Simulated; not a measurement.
Computed results, one entry a study.

```json
{"subject": "VCu3O4: spectral function in the small cell's zone", "lattice_ang": [[-2.2956, 2.2956, 4.5188], [2.2956, -2.2956, 4.5188], [2.2956, 2.2956, -4.5188]], "atoms": [["Cu", 0.75, 0.25, 0.5], ["Cu", 0.5, 0.5, 0.0], ["Cu", 0.25, 0.75, 0.5], ["V", 0.0, 0.0, 0.0], ["O", 0.6595, 0.1116, 0.0], ["O", 0.8884, 0.8884, 0.5479], ["O", 0.3405, 0.3405, 0.4521], ["O", 0.1116, 0.6595, 0.0]], "method": "DFT, LDA+U, plane-wave PAW, default files, scalar-relativistic", "program": "unnamed code", "settings_of_one_run": "cutoff 420 eV, 8×8×8 k-mesh, Fermi-Dirac occupations, smearing width 0.02 eV, collinear spin, photon energies (21.2, 40.8, 1486.7, 2984.3, 5414.7) eV, gaussian fwhm 0.6 eV, lorentzian fwhm at zero 0.05 eV, lorentzian slope 0.05 eV per eV, sample temperature 77 K, light unpolarised, analyser angle 54.7 deg from the beam (unpolarised) or the polarisation (linear), emission gaussian fwhm 0.2 eV, DOS k mesh 12×12×12, DOS method tetrahedron, spectral half width 0.2 eV, supercell matrix ([2, 0, -1], [0, 2, -1], [-1, -1, 2]), paw, starting moments 0.6 0.6 0.6 2 0 0 0 0 μB", "cost": "2 runs, 94 s in all on 4 threads of Intel Xeon Platinum 8488C (Sapphire Rapids), shared host (the runs of this entry)", "notes": "The program’s warnings: moment headroom below auto and seeded moment not kept. Semilocal Kohn–Sham gaps are too small.", "results": {"least_gap_of_the_main_run_on_its_meshes_and_path": "1.41 eV", "valence_top_among_the_solved_points": "0.01 eV, weight 0.37 at (0.21, 0.00, 0.21) of the small cell's zone", "conduction_bottom_among_the_solved_points": "1.42 eV, weight 0.90 at (0.00, 0.00, 0.00) of the small cell's zone", "weight_of_the_stored_levels_near_the_edges_6_ev_each_way_at_most_held_by_levels_of_under_half_a_state": "54 %, in 28.3 levels a point", "strongest_listed_peak_within_13_ev_of_the_zero_at_1486p7_ev": "2.3 eV binding, mostly Cu 3d", "strongest_listed_peak_within_13_ev_of_the_zero_at_21p2_ev": "4.7 eV binding, mostly O 2p", "cu_3d_centre_of_the_filled_part": "-2.43 eV (9.8 states an atom)"}}
```

[Logs are printed without paths, hosts, clocks, repeated set-up lines and the standing remarks that a program may print on its own settings, such as how far it seeks lower states.]

[Hosts, paths, dates, database ids (printed as entryN), source tags and the programs' standing remarks are cut or masked in the printed files.]

[Maps of the electrostatic potential energy from the program leave out the sawtooth potential of an applied field or a dipole correction, so their vacuum need not be flat; work functions include it.]
